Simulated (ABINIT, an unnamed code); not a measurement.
# Quasiparticle gap of LiBr (Fm-3m) in ABINIT, part 2 of 3

How does a plane-wave GW calculation on LiBr (Fm-3m) run from the first input to the gap?

ABINIT 10.8.3.22 (patched build); PBE and many-body steps on it, plane waves. Known limits of the many-body steps: not at the basis limit; no spin-orbit coupling; coarse k mesh.

So far. Step 2 (Ground state): The gap is direct, at Γ.

## 3. Bands along the symmetry lines

Level of this step: DFT, PBE, plane waves, norm-conserving pseudopotentials (ABINIT).

The cheap functional maps the bands first; the places of the edges decide which points the dearer methods must see.

run.abi reads:

```
acell 3*1.0 Angstrom
rprim 
  0.000000000000 2.750650000000 2.750650000000
  2.750650000000 0.000000000000 2.750650000000
  2.750650000000 2.750650000000 0.000000000000
ntypat 2
znucl 3 35
natom 2
typat 1 2
xred 
  0.000000000000 0.000000000000 0.000000000000
  0.500000000000 0.500000000000 0.500000000000
pp_dirpath "pseudos"
pseudos "Li.upf, Br.upf"
ecut 33
iscf -2
irdden 1
kptopt 0
nkpt 50
kpt 
  0.00000000 0.00000000 0.00000000
  0.06250000 0.00000000 0.06250000
  0.12500000 0.00000000 0.12500000
  0.18750000 0.00000000 0.18750000
  0.25000000 0.00000000 0.25000000
  0.31250000 0.00000000 0.31250000
  0.37500000 0.00000000 0.37500000
  0.43750000 0.00000000 0.43750000
  0.50000000 0.00000000 0.50000000
  0.51562500 0.03125000 0.51562500
  0.53125000 0.06250000 0.53125000
  0.54687500 0.09375000 0.54687500
  0.56250000 0.12500000 0.56250000
  0.57812500 0.15625000 0.57812500
  0.59375000 0.18750000 0.59375000
  0.60937500 0.21875000 0.60937500
  0.62500000 0.25000000 0.62500000
  0.37500000 0.37500000 0.75000000
  0.32812500 0.32812500 0.65625000
  0.28125000 0.28125000 0.56250000
  0.23437500 0.23437500 0.46875000
  0.18750000 0.18750000 0.37500000
  0.14062500 0.14062500 0.28125000
  0.09375000 0.09375000 0.18750000
  0.04687500 0.04687500 0.09375000
  0.00000000 0.00000000 0.00000000
  0.06250000 0.06250000 0.06250000
  0.12500000 0.12500000 0.12500000
  0.18750000 0.18750000 0.18750000
  0.25000000 0.25000000 0.25000000
  0.31250000 0.31250000 0.31250000
  0.37500000 0.37500000 0.37500000
  0.43750000 0.43750000 0.43750000
  0.50000000 0.50000000 0.50000000
  0.50000000 0.46875000 0.53125000
  0.50000000 0.43750000 0.56250000
  0.50000000 0.40625000 0.59375000
  0.50000000 0.37500000 0.62500000
  0.50000000 0.34375000 0.65625000
  0.50000000 0.31250000 0.68750000
  0.50000000 0.28125000 0.71875000
  0.50000000 0.25000000 0.75000000
  0.50000000 0.21875000 0.71875000
  0.50000000 0.18750000 0.68750000
  0.50000000 0.15625000 0.65625000
  0.50000000 0.12500000 0.62500000
  0.50000000 0.09375000 0.59375000
  0.50000000 0.06250000 0.56250000
  0.50000000 0.03125000 0.53125000
  0.50000000 0.00000000 0.50000000
istwfk *1
nband 12
nbdbuf 2
tolwfr 1e-08
nstep 40
prtwf 0
prtvol 0
indata_prefix "in"
outdata_prefix "out"
tmpdata_prefix "tmp"
```

Command:

```
abinit run.abi > log
```

Numbers of over 12 decimals in the logs are rounded to 6 here.

The program printed:

```text
.Version 10.8.3.22 of ABINIT. v10.8.2 released Aug 2026.

 Symmetries : space group Fm -3 m (#225); Bravais cF (face-center cubic)
[... echo of the input left out ...]
== DATASET  1 ==================================================================
-   mpi_nproc: 1, omp_nthreads: -1 (-1 if OMP is not activated)

--- !DatasetInfo
iteration_state: {dtset: 1, }
dimensions: {natom: 2, nkpt: 50, mband: 12, nsppol: 1, nspinor: 1, nspden: 1, mpw: 2637, }
cutoff_energies: {ecut:  33.0, pawecutdg:  -1.0, }
electrons: {nelect:   1.00000000E+01, charge:   0.00000000E+00, occopt:   1.00000000E+00, tsmear:   1.00000000E-02, }

 Real(R)+Recip(G) space primitive vectors, cartesian coordinates (Bohr,Bohr^-1):
 R(1)=  0.0000000  5.1979752  5.1979752  G(1)= -0.0961913  0.0961913  0.0961913
 R(2)=  5.1979752  0.0000000  5.1979752  G(2)=  0.0961913 -0.0961913  0.0961913
 R(3)=  5.1979752  5.1979752  0.0000000  G(3)=  0.0961913  0.0961913 -0.0961913
 Unit cell volume ucvol=  2.8088762E+02 bohr^3
 Angles (23,13,12)=  6.00000000E+01  6.00000000E+01  6.00000000E+01 degrees

 getcut: wavevector=  0.0000  0.0000  0.0000  ngfft=  40  40  40
         ecut(hartree)=     33.000   => boxcut(ratio)=   2.10421

--- Pseudopotential description ------------------------------------------------
- Li Generated using ONCVPSP code by D. R. Hamann
-  3.00000   3.00000  171031                  znucl, zion, pspdat
12 -101130 1 -1 1944                          pspcod,pspxc,lmax,lloc,mmax
     nproj     2     2     0
  pspatm : epsatm=    2.74360059
         --- l  ekb(1:nproj) -->
             0   -4.951544   -1.544797
             1   -2.250661   -0.474685
 pspatm: atomic psp has been read  and splines computed

- Br Generated using ONCVPSP code by D. R. Hamann
- 35.00000   7.00000  171031                  znucl, zion, pspdat
12 -101130 2 -1 1098                          pspcod,pspxc,lmax,lloc,mmax
     nproj     2     2     2
  pspatm : epsatm=   11.64859065
         --- l  ekb(1:nproj) -->
             0    8.455549    0.878460
[...]
pspatm: atomic psp has been read  and splines computed

--------------------------------------------------------------------------------

================================================================================
 prteigrs : about to open file out_EIG
 Non-SCF case, kpt    1 (  0.00000  0.00000  0.00000), residuals and eigenvalues=
  2.47E-09  5.81E-09  1.33E-09  1.89E-09  5.30E-09  8.12E-09  2.68E-09  4.27E-09
  7.24E-09  7.81E-09  5.92E-08  1.03E-07
 -1.6073E+00 -4.7083E-01  2.2829E-02  2.2829E-02  2.2829E-02  2.0430E-01
  4.0939E-01  4.0939E-01  4.0939E-01  4.7298E-01  4.7298E-01  4.7298E-01
 Non-SCF case, kpt    2 (  0.06250  0.00000  0.06250), residuals and eigenvalues=
  7.03E-09  1.48E-09  3.19E-09  1.94E-09  3.64E-09  4.61E-09  6.64E-09  8.99E-10
  3.12E-09  3.66E-09  1.95E-09  3.57E-06
 -1.6072E+00 -4.7003E-01  1.7366E-02  2.0952E-02  2.0952E-02  2.1225E-01
[...]
Non-SCF case, kpt    3 (  0.12500  0.00000  0.12500), residuals and eigenvalues=
  4.49E-09  8.29E-09  9.25E-10  1.15E-09  1.68E-09  7.44E-09  2.08E-09  5.65E-09
  7.92E-09  9.27E-09  8.72E-09  9.05E-05
[...]
Non-SCF case, kpt   49 (  0.50000  0.03125  0.53125), residuals and eigenvalues=
[...]
Non-SCF case, kpt   50 (  0.50000  0.00000  0.50000), residuals and eigenvalues=
[...]
-1.6072E+00 -4.4658E-01 -8.2814E-02 -1.8860E-02 -1.8860E-02  2.5238E-01
  2.8458E-01  4.4981E-01  4.7990E-01  4.7990E-01  6.0339E-01  6.6821E-01

--- !ResultsGS
iteration_state: {dtset: 1, }
comment   : Summary of ground state results
lattice_vectors:
- [  0.0000000,   5.1979752,   5.1979752, ]
- [  5.1979752,   0.0000000,   5.1979752, ]
- [  5.1979752,   5.1979752,   0.0000000, ]
lattice_lengths: [   7.35105,    7.35105,    7.35105, ]
lattice_angles: [ 60.000,  60.000,  60.000, ] # degrees, (23, 13, 12)
lattice_volume:   2.8088762E+02
convergence: {deltae:  0.000E+00, res2:  0.000E+00, residm:  9.943E-09, diffor:  0.000E+00, }
etotal    :  -2.30510544E+01
entropy   :   0.00000000E+00
fermie    :   2.28292420E-02
cartesian_stress_tensor: null
pressure_GPa: null
xred      :
- [  0.0000E+00,   0.0000E+00,   0.0000E+00, Li]
- [  5.0000E-01,   5.0000E-01,   5.0000E-01, Br]
cartesian_forces: null
force_length_stats: {min: null, max: null, mean: null, }

 Integrated electronic density in atomic spheres:
 ------------------------------------------------
 Atom  Sphere_radius  Integrated_density
[...]
================================================================================

 ----iterations are completed or convergence reached----

 Mean square residual over all n,k,spin=   43.051E-10; max=  99.430E-10
 reduced coordinates (array xred) for    2 atoms
       0.000000000000      0.000000000000      0.000000000000
       0.500000000000      0.500000000000      0.500000000000

 cartesian coordinates (angstrom) at end:
[...]
length scales=  1.889726125908  1.889726125908  1.889726125908 bohr
              =  1.000000000000  1.000000000000  1.000000000000 angstroms
 prteigrs : about to open file out_EIG
 Eigenvalues (hartree) for nkpt=  50  k points:
 kpt#   1, nband= 12, wtk=  1.00000, kpt=  0.0000  0.0000  0.0000 (reduced coord)
[...]
kpt#   2, nband= 12, wtk=  1.00000, kpt=  0.0625  0.0000  0.0625 (reduced coord)
[...]
kpt#   3, nband= 12, wtk=  1.00000, kpt=  0.1250  0.0000  0.1250 (reduced coord)
[...]
kpt#  49, nband= 12, wtk=  1.00000, kpt=  0.5000  0.0313  0.5313 (reduced coord)
  -1.60719   -0.44659   -0.08235   -0.01972   -0.01886    0.25358    0.28634    0.44828
   0.47317    0.48074    0.60956    0.66665
 kpt#  50, nband= 12, wtk=  1.00000, kpt=  0.5000  0.0000  0.5000 (reduced coord)
  -1.60719   -0.44658   -0.08281   -0.01886   -0.01886    0.25238    0.28458    0.44981
   0.47990    0.47990    0.60339    0.66821

== END DATASET(S) ==============================================================
================================================================================

 -outvars: echo values of variables after computation  --------
            nband          12
             nkpt          50
          spgroup         225
 [... the other variables as echoed above ...]

 Calculation completed.
```

Numbers from this step:

```yaml
gap: 4.933 eV
k_of_the_valence_top: 0.0938, 0.0938, 0.1875
k_of_the_conduction_bottom: 0, 0, 0
least_direct_gap: 4.938 eV
```

The gap is 4.933 eV, −0.005 eV from the run before at this level.

Electronic bands along the path, in eV, zero at the top of the highest filled band; v1 is the highest filled band, c1 the lowest empty one:

```
    point      v4     v3     v2     v1    c1     c2     c3     c4
        Γ  -13.44   0.00   0.00   0.00  4.93  10.51  10.51  10.51
  halfway  -13.13  -1.59  -0.62  -0.62  7.16   8.25   8.36  11.05
        X  -12.78  -2.88  -1.14  -1.14  6.24   7.12  11.61  12.43
  halfway  -12.78  -2.78  -1.38  -1.07  6.42   7.54  11.30  11.59
        U  -12.80  -2.49  -1.85  -0.86  6.64   8.73  10.30  10.57
jump to K  -12.80  -2.49  -1.85  -0.86  6.64   8.73  10.30  10.57
  halfway  -13.12  -1.81  -0.90  -0.09  6.72   8.86   8.96   9.34
        Γ  -13.44   0.00   0.00   0.00  4.93  10.51  10.51  10.51
  halfway  -13.21  -1.68  -0.14  -0.14  5.97   9.20   9.20   9.74
        L  -12.97  -2.88  -0.27  -0.27  5.62   8.11   8.11  11.75
  halfway  -12.88  -2.60  -1.34  -0.61  7.06   7.88   9.22  10.67
        W  -12.78  -2.14  -2.14  -1.14  8.01   8.57   9.45   9.45
  halfway  -12.78  -2.68  -1.47  -1.14  6.76   7.83  10.60  10.98
        X  -12.78  -2.88  -1.14  -1.14  6.24   7.12  11.61  12.43
```

The electronic bands as a text plot (rows in eV, shown from -8.0 to 10.6 only):

```
   10.2 |++++     +       ++       ++++++++  ++        ++  ++
    9.4 |  ++   ++         ++++++++++    ++++         +++++ +
    8.6 |    +++         ++ +++++            +++    ++   ++++
    7.9 |     ++++     ++                       ++++++++++++ ++
    7.1 |     +++++++++    ++++++                     +     ++ ++
    6.3 |    +    +++++++++      ++         +       ++        +++
    5.5 |  ++                      +++   +++ +++++++
    4.8 |++                           +++
    4.0 |
    3.2 |
    2.4 |
    1.7 |
    0.9 |
    0.1 |****                 *******************
   -0.7 |  ********     ******  *****    **      ********
   -1.4 |    ***   *******  **** **        **         ** ********
   -2.2 |       ***      ********            ***       ******
   -3.0 |          ******                       *******      ****
   -3.7 |
   -4.5 |
   -5.3 |
   -6.1 |
   -6.8 |
   -7.6 |
         Γ           X  U|K            Γ         L        W     X
```

## 4. Empty states on the mesh, 4×4×4 mesh, 46 bands

The sums over transitions need many empty states on a uniform mesh; this step solves for them.

run.abi reads:

```
acell 3*1.0 Angstrom
rprim 
  0.000000000000 2.750650000000 2.750650000000
  2.750650000000 0.000000000000 2.750650000000
  2.750650000000 2.750650000000 0.000000000000
ntypat 2
znucl 3 35
natom 2
typat 1 2
xred 
  0.000000000000 0.000000000000 0.000000000000
  0.500000000000 0.500000000000 0.500000000000
pp_dirpath "pseudos"
pseudos "Li.upf, Br.upf"
ecut 33
ngkpt 4 4 4
nshiftk 1
shiftk 0 0 0
kptopt 1
chksymbreak 0
iscf -2
irdden 1
istwfk *1
nband 46
nbdbuf 4
tolwfr 1e-09
nstep 60
prtvol 0
indata_prefix "in"
outdata_prefix "out"
tmpdata_prefix "tmp"
```

Command:

```
abinit run.abi > log
```

The program printed:

```text
.Version 10.8.3.22 of ABINIT. v10.8.2 released Aug 2026.

 Symmetries : space group Fm -3 m (#225); Bravais cF (face-center cubic)
[... echo of the input left out ...]
== DATASET  1 ==================================================================
-   mpi_nproc: 1, omp_nthreads: -1 (-1 if OMP is not activated)

--- !DatasetInfo
iteration_state: {dtset: 1, }
dimensions: {natom: 2, nkpt: 8, mband: 46, nsppol: 1, nspinor: 1, nspden: 1, mpw: 2637, }
cutoff_energies: {ecut:  33.0, pawecutdg:  -1.0, }
electrons: {nelect:   1.00000000E+01, charge:   0.00000000E+00, occopt:   1.00000000E+00, tsmear:   1.00000000E-02, }

 Real(R)+Recip(G) space primitive vectors, cartesian coordinates (Bohr,Bohr^-1):
 R(1)=  0.0000000  5.1979752  5.1979752  G(1)= -0.0961913  0.0961913  0.0961913
 R(2)=  5.1979752  0.0000000  5.1979752  G(2)=  0.0961913 -0.0961913  0.0961913
 R(3)=  5.1979752  5.1979752  0.0000000  G(3)=  0.0961913  0.0961913 -0.0961913
 Unit cell volume ucvol=  2.8088762E+02 bohr^3
 Angles (23,13,12)=  6.00000000E+01  6.00000000E+01  6.00000000E+01 degrees

 getcut: wavevector=  0.0000  0.0000  0.0000  ngfft=  40  40  40
         ecut(hartree)=     33.000   => boxcut(ratio)=   2.10421

--- Pseudopotential description ------------------------------------------------
- Li Generated using ONCVPSP code by D. R. Hamann
-  3.00000   3.00000  171031                  znucl, zion, pspdat
12 -101130 1 -1 1944                          pspcod,pspxc,lmax,lloc,mmax
     nproj     2     2     0
  pspatm : epsatm=    2.74360059
         --- l  ekb(1:nproj) -->
             0   -4.951544   -1.544797
             1   -2.250661   -0.474685
 pspatm: atomic psp has been read  and splines computed

- Br Generated using ONCVPSP code by D. R. Hamann
- 35.00000   7.00000  171031                  znucl, zion, pspdat
12 -101130 2 -1 1098                          pspcod,pspxc,lmax,lloc,mmax
     nproj     2     2     2
  pspatm : epsatm=   11.64859065
         --- l  ekb(1:nproj) -->
             0    8.455549    0.878460
[...]
pspatm: atomic psp has been read  and splines computed

--------------------------------------------------------------------------------

================================================================================
 prteigrs : about to open file out_EIG
 Non-SCF case, kpt    1 (  0.00000  0.00000  0.00000), residuals and eigenvalues=
  2.27E-10  7.29E-10  7.52E-11  1.29E-10  4.29E-10  5.54E-10  8.68E-11  2.42E-10
  8.75E-10  7.77E-11  1.68E-10  4.78E-10  1.63E-10  5.66E-10  4.36E-10  3.10E-11
  5.93E-10  8.20E-10  3.93E-10  9.59E-11  1.38E-10  3.36E-10  4.44E-10  5.50E-10
[...]
6.53E-10  5.67E-10  4.41E-09  7.77E-10  4.91E-08  1.55E-07
 -1.6073E+00 -4.7083E-01  2.2829E-02  2.2829E-02  2.2829E-02  2.0430E-01
  4.0939E-01  4.0939E-01  4.0939E-01  4.7298E-01  4.7298E-01  4.7298E-01
[...]
1.7312E+00  1.7312E+00  1.7312E+00  1.7398E+00  1.8123E+00  1.8123E+00
  1.8123E+00  1.8442E+00  1.8442E+00  1.8442E+00
 prteigrs : prtvol=0 or 1, do not print more k-points.

--- !ResultsGS
iteration_state: {dtset: 1, }
comment   : Summary of ground state results
lattice_vectors:
- [  0.0000000,   5.1979752,   5.1979752, ]
- [  5.1979752,   0.0000000,   5.1979752, ]
- [  5.1979752,   5.1979752,   0.0000000, ]
lattice_lengths: [   7.35105,    7.35105,    7.35105, ]
lattice_angles: [ 60.000,  60.000,  60.000, ] # degrees, (23, 13, 12)
lattice_volume:   2.8088762E+02
convergence: {deltae:  0.000E+00, res2:  0.000E+00, residm:  9.859E-10, diffor:  0.000E+00, }
etotal    :  -2.30510544E+01
entropy   :   0.00000000E+00
fermie    :   2.28292420E-02
cartesian_stress_tensor: null
pressure_GPa: null
xred      :
- [  0.0000E+00,   0.0000E+00,   0.0000E+00, Li]
- [  5.0000E-01,   5.0000E-01,   5.0000E-01, Br]
cartesian_forces: null
force_length_stats: {min: null, max: null, mean: null, }

 Integrated electronic density in atomic spheres:
 ------------------------------------------------
 Atom  Sphere_radius  Integrated_density
[...]
================================================================================

 ----iterations are completed or convergence reached----

 Mean square residual over all n,k,spin=   42.974E-11; max=  98.589E-11
 reduced coordinates (array xred) for    2 atoms
       0.000000000000      0.000000000000      0.000000000000
       0.500000000000      0.500000000000      0.500000000000

 cartesian coordinates (angstrom) at end:
    1      0.000000     0.000000     0.000000
    2      2.750650     2.750650     2.750650
 length scales=  1.889726125908  1.889726125908  1.889726125908 bohr
              =  1.000000000000  1.000000000000  1.000000000000 angstroms
 prteigrs : about to open file out_EIG
 Eigenvalues (hartree) for nkpt=   8  k points:
 kpt#   1, nband= 46, wtk=  0.01563, kpt=  0.0000  0.0000  0.0000 (reduced coord)
[...]
1.25034    1.25034    1.25034    1.43374    1.43374    1.43374    1.48205    1.53480
   1.53480    1.70130    1.70130    1.70130    1.73116    1.73116    1.73116    1.73981
   1.81228    1.81228    1.81228    1.84422    1.84422    1.84422
 prteigrs : prtvol=0 or 1, do not print more k-points.

== END DATASET(S) ==============================================================
================================================================================

 -outvars: echo values of variables after computation  --------
            nband          46
             nkpt           8
          spgroup         225
 [... the other variables as echoed above ...]

 Calculation completed.
```

Numbers from this step:

| Property | Result |
| --- | --- |
| gap | 4.938 eV |
| k of the valence top | 0, 0, 0 |
| k of the conduction bottom | 0, 0, 0 |
| least direct gap | 4.938 eV |
| k points computed | 8 |
| lowest point of the top converged band, above the valence top | 46.79 eV |

On this mesh the gap is 4.938 eV.

## 5. Screening, 4×4×4 mesh, 42 bands, screening to 119.7 eV

The RPA dielectric matrix is built and inverted for each q.

This step: RPA screening on PBE, plane waves, norm-conserving pseudopotentials.

run.abi, as its differences from that of step 4:

```diff
@@ -20,10 +20,11 @@
 chksymbreak 0
-iscf -2
-irdden 1
 istwfk *1
-nband 46
-nbdbuf 4
-tolwfr 1e-09
-nstep 60
-prtvol 0
+occopt 1
+irdwfk 1
+optdriver 3
+nband 42
+ecuteps 4.4
+inclvkb 2
+awtr 1
+symchi 1
 indata_prefix "in"
```

Command:

```
abinit run.abi > log
```

The program printed:

```text
.Version 10.8.3.22 of ABINIT. v10.8.2 released Aug 2026.

 Symmetries : space group Fm -3 m (#225); Bravais cF (face-center cubic)
[... echo of the input left out ...]
== DATASET  1 ==================================================================
-   mpi_nproc: 1, omp_nthreads: -1 (-1 if OMP is not activated)

--- !DatasetInfo
iteration_state: {dtset: 1, }
dimensions: {natom: 2, nkpt: 8, mband: 42, nsppol: 1, nspinor: 1, nspden: 1, mpw: 2637, }
cutoff_energies: {ecut:  33.0, pawecutdg:  -1.0, }
electrons: {nelect:   1.00000000E+01, charge:   0.00000000E+00, occopt:   1.00000000E+00, tsmear:   1.00000000E-02, }

 SCREENING: Calculation of the susceptibility and dielectric matrices

 Based on a program developped by R.W. Godby, V. Olevano, G. Onida, and L. Reining.
 Incorporated in ABINIT by V. Olevano, G.-M. Rignanese, and M. Torrent.
.Using double precision arithmetic ; gwpc =  8

[... cell and pseudopotentials left out ...]
--------------------------------------------------------------------------------

 ==== K-mesh for the wavefunctions ====
 Number of points in the irreducible wedge :     8
[... list of points left out ...]
 Together with 48 symmetry operations and time-reversal symmetry
 yields    64 points in the full Brillouin Zone.

 ==== Q-mesh for the screening function ====
 Number of points in the irreducible wedge :     8
[... list of points left out ...]
 Together with 48 symmetry operations and time-reversal symmetry
 yields    64 points in the full Brillouin Zone.

 setmesh: FFT mesh size selected  =    25x   25x   25
          total number of points  =        15625

 vcoul_init : cutoff-mode = AUXILIARY_FUNCTION
 q-points for optical limit:   1
     1)      0.000010    0.000020    0.000030

- screening: taking advantage of time-reversal symmetry
- Maximum band index for partially occupied states nbvw = 5
- Remaining bands to be divided among processors   nbcw = 37
- Number of bands treated by each node ~37

 Number of electrons calculated from density =   10.0000; Expected =   10.0000
 average of density, n =  0.035601
 r_s =    1.8857
 omega_plasma =   18.2008 [eV]

 calculating chi0 at frequencies [eV] :
  1    0.000000E+00    0.000000E+00
  2    0.000000E+00    1.820075E+01

--------------------------------------------------------------------------------
  q-point number  1        q = ( 0.000000, 0.000000, 0.000000) [r.l.u.]
--------------------------------------------------------------------------------
[... chi0 elements left out ...]
 For q-point:  0.000010 0.000020 0.000030
  dielectric constant =   3.3198
  dielectric constant without local fields =   3.9304

  Average fulfillment of the sum rule on Im[epsilon] for q-point    1 :     67.90  [%]
[... wings left out ...]
  q-point number  2        q = ( 0.250000, 0.000000, 0.000000) [r.l.u.]
--------------------------------------------------------------------------------
[... chi0 elements left out ...]
  Average fulfillment of the sum rule on Im[epsilon] for q-point    2 :     84.05  [%]

 [... 6 further q-points ...]
```

Numbers from this step:

```yaml
eps_infinity_with_local_fields_on_this_mesh_along_the_program_s_q_direction: 3.320
the_same_without_local_fields: 3.930
plasma_frequency: 18.20 eV
plane_waves_in_the_screening_matrix: 137
```

Local fields lower ε∞ by 16 %. On a Γ-centred mesh this coarse the value itself is usually too large, while a short band sum pulls it down.

(Part 2 of 3 ends here.)

[Paths, hosts, dates, memory and timing lines, banners, echoed tables and standing remarks are left out of the program output.]

[Logs are printed without paths, hosts, clocks, repeated set-up lines and the standing remarks that a program may print on its own settings, such as how far it seeks lower states.]

[Runs of the session that timed out or met a known fault of the program may be left out.]

[Hosts, paths, dates, database ids (printed as entryN), source tags and the programs' standing remarks are cut or masked in the printed files.]

[G0W0 gaps are taken among the corrected bands and points alone; a level outside them can change the order at an edge.]

[Where the unnamed code stands beside ABINIT at settings called matched, ABINIT's density can come from a denser mesh and the files from another edition; pairs whose starting gaps differed by over 0.03 eV were left out, so agreement reads better than it is.]
